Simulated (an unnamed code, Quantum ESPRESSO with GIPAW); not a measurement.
# SrClF: from the crystal structure to its NMR spectrum, part 2 of 2

Aim: the magnetic shielding tensor of every site in SrClF and the field gradients at its nuclei.

Quantum ESPRESSO with GIPAW; PBEsol.

So far. Step 3 (Shieldings): An axis of order three or more runs through Sr, Cl and F, so two principal values coincide and the skew is ±1. In this run the largest span is that of Cl (site symmetry 4mm), with principal values 748.4, 795.0 and 795.0 ppm.

### Step 4. Quadrupolar couplings (continued)

gipaw.x (job efg) gives them too; on PAW files it lacks the augmentation charge of neighbouring atoms. V_zz in 10²¹ V/m²:

```csv
site,unnamed code,gipaw.x,"η_Q, first","η_Q, second"
Sr,0.299,0.249,0.00,0.00
Cl,-1.466,-1.283,0.00,0.00
F,0.394,0.063,0.00,0.00
```

Among gradients over 0.05 the ratio is farthest from one on F, by 84 %; the first column is used below.

Among nuclei of half-integer spin the second-order effect is largest for 35Cl on Cl (spin 3/2, C_Q 2.88 MHz): at 9.4 T it moves the centre of gravity of the MAS line by -134 ppm from δ_iso, and by a quarter of that at twice the field, by δ_Q = −(3/40)(C_Q/ν0)²(1 + η²/3)[I(I+1) − 3/4]/[I²(2I−1)²] × 10⁶ ppm with ν0 = 39.3 MHz.

### Step 5. NMR parameters by site

A shielding is counted from the bare nucleus and a shift from a reference compound, with the opposite sign. A fitted line does better than one reference, as its slope takes up part of the functional's error.

Reference lines, from the same functional and files: 19F: δ = (90.6 − σ) / 1.258, zero at CFCl3, fitted to 14 measured values, from BaF2, BaLiF3, CdF2, InF3, K3YF6, KF, LiF, MgF2 and NaF and others, with a scatter of 7.1 ppm r.m.s. (CaF2, LaF3 and ScF3 fall off this line, as semilocal functionals put their cations' empty d or f shells too low, and are left out), on σ without the shape term; 35Cl: δ = (909.6 − σ) / 1.084, zero at aqueous Cl-, fitted to 5 measured values, from AlCl3, CuCl, KCl, LiCl and NaCl, with a scatter of 4.3 ppm r.m.s., with σ taken with the shape term of a sphere (10.2 ppm here). Kinds of site that fitted badly were split off after the misses were seen, so the scatter is that of the points kept.

Covalently bonded atoms count as neighbours within 1.18 times the sum of their radii. Otherwise a cation's neighbours lie within 1.2 times its shortest bond (1.3 for large cations, each anion's radius taken off where they differ), and an anion's are the cations that count it.

```
site  atom no.  atoms in cell  surroundings     bonds (Å)  δ_iso (ppm)  C_Q (MHz)   η_Q
  Sr         1              2       SrF4Cl5  2.49 to 3.11            -       2.20  0.00
  Cl         3              2  bound to Sr5  3.07 to 3.11        110.6       2.88  0.00
   F         5              2  bound to Sr4         2.494        -68.1          -     -
```

Simulated spectrum, 19F MAS at 100 kHz, 7.05 T (282.5 MHz), lines broadened by 2 ppm; rigid lattice, with dipolar and J couplings left out: a single narrow line at -68.1 ppm.

Simulated spectrum: 35Cl static powder, 9.4 T (39.3 MHz), central transition to second order, lines broadened by 13 ppm; rigid lattice, with dipolar and J couplings and satellite transitions left out.

δ (ppm), intensity and a bar:
```
      429       0.00 
      403       0.00 
      377       0.01 
      351       0.42 #############
      343       0.71 #####################
      327       0.41 ############
      301       0.27 ########
      275       0.22 #######
      251       0.19 ######
      225       0.17 #####
      199       0.16 #####
      175       0.15 #####
      149       0.15 ####
      123       0.18 #####
       97       0.18 #####
       73       0.18 #####
       47       0.18 #####
       21       0.18 #####
       -3       0.18 #####
      -29       0.18 #####
      -55       0.19 ######
      -79       0.19 ######
     -105       0.20 ######
     -130       0.21 ######
     -156       0.22 ######
     -180       0.23 #######
     -206       0.25 #######
     -232       0.28 ########
     -256       0.32 #########
     -282       0.39 ############
     -308       0.61 ##################
     -322       1.00 ##############################
     -332       0.43 #############
     -358       0.01 
     -384       0.00 
     -408       0.00
```

Most prominent maxima (ppm: height): 343: 0.71, -322: 1.00.

### Step 6. Other settings and structures

Each row names what was changed: another functional shows how far the paramagnetic term hangs on the exchange-correlation form; another q tests the long-wave limit.

Changes of σ_iso (ppm) against the run above (PBEsol, cutoffs 55 and 330 Ry, mesh 4×4×3).

```csv
run,f-sum miss,Sr,Cl,F
LDA,0.013,-32.6,-27.3,-10.4
q_gipaw 0.03,0.012,+0.6,+0.3,+0.2
```

The largest move is -32.6 ppm, on Sr, from LDA.

### Step 7. What goes wrong with a poor setting

One more run, with a slip of the kind that is easily made.

nmr.in reads:

```
&inputgipaw
  job = 'cs'
  prefix = 'x'
  tmp_dir = './tmp/'
  restart_mode = 'from_scratch'
  verbosity = 'low'
  q_gipaw = 0.01
  spline_ps = .true.
  conv_threshold = 1.0d-14
  use_nmr_macroscopic_shape = .false.
  pawproj(1) = .true.
  pawproj(2) = .true.
  pawproj(3) = .true.
/
```

On the command line:

```console
mpirun -np 2 gipaw.x -in nmr.in > nmr.out
```

Log:

```text
[a note of our patched build left out]

     Parallelizing q-star over 1 images

     IMPORTANT: XC functional enforced from input :
     Exchange-correlation= PBESOL
                           (   1   4  10   8   0   0   0)
     Any further DFT definition will be discarded
     Please, verify this is what you really want

     Check: negative core charge=   -0.000002
[...]
projs nearly linearly dependent: l=0  n1,n2= 1, 2  s=  0.99265140
[...]
alpha_pv=     63.5865 eV

     spline_ps is .false., expect some extrapolation errors

     q-space interpolation up to    66.00 Rydberg

     GIPAW job: cs

     Error in routine gipaw_main:
     wrong or undefined job in input

     stopping ...
```

The program stopped with an error: Error in routine gipaw_main: wrong or undefined job in input. The fault: an unknown job. 

### Step 8. What came out

| Item | Value |
| --- | --- |
| 19F shift | -68.1 ppm |
| 35Cl shift | 110.6 ppm |
| 35Cl size of C_Q | 2.88 MHz |
| 87Sr shielding without shape term | 2929 ppm |
| 87Sr size of C_Q | 2.20 MHz |

In words: 19F has one site (bound to Sr4), with isotropic shift -68.1 ppm. 35Cl has one site (bound to Sr5), with isotropic shift 110.6 ppm and C_Q 2.88 MHz. A finer mesh and a higher cutoff were not carried through on these files. The largest change with the functional is 32.6 ppm in absolute shielding; part of that drops out once each functional has its own reference line. The scalar-relativistic files are used with non-relativistic response operators, which weighs most on the heavy atoms' own shieldings. This build of gipaw.x prints that it is not audited and that its numbers are no references by themselves. It also reports spline_ps as false although the input sets it; why was not traced. Without spin-orbit coupling, gradients at and beside the heavy atoms are unsure.

[Banner, clock, file and message-heading lines were taken out of the pw.x and gipaw.x logs.]

[Logs are printed without paths, hosts, clocks, repeated set-up lines and the standing remarks that a program may print on its own settings, such as how far it seeks lower states.]

[Hosts, paths, dates, database ids (printed as entryN), source tags and the programs' standing remarks are cut or masked in the printed files.]

[Where no reference line passes its bar on scatter, no shift is given, so a measured shift of this compound may stand uncompared.]

[This study's Quantum ESPRESSO runs used a patched development version (8.0dev).]
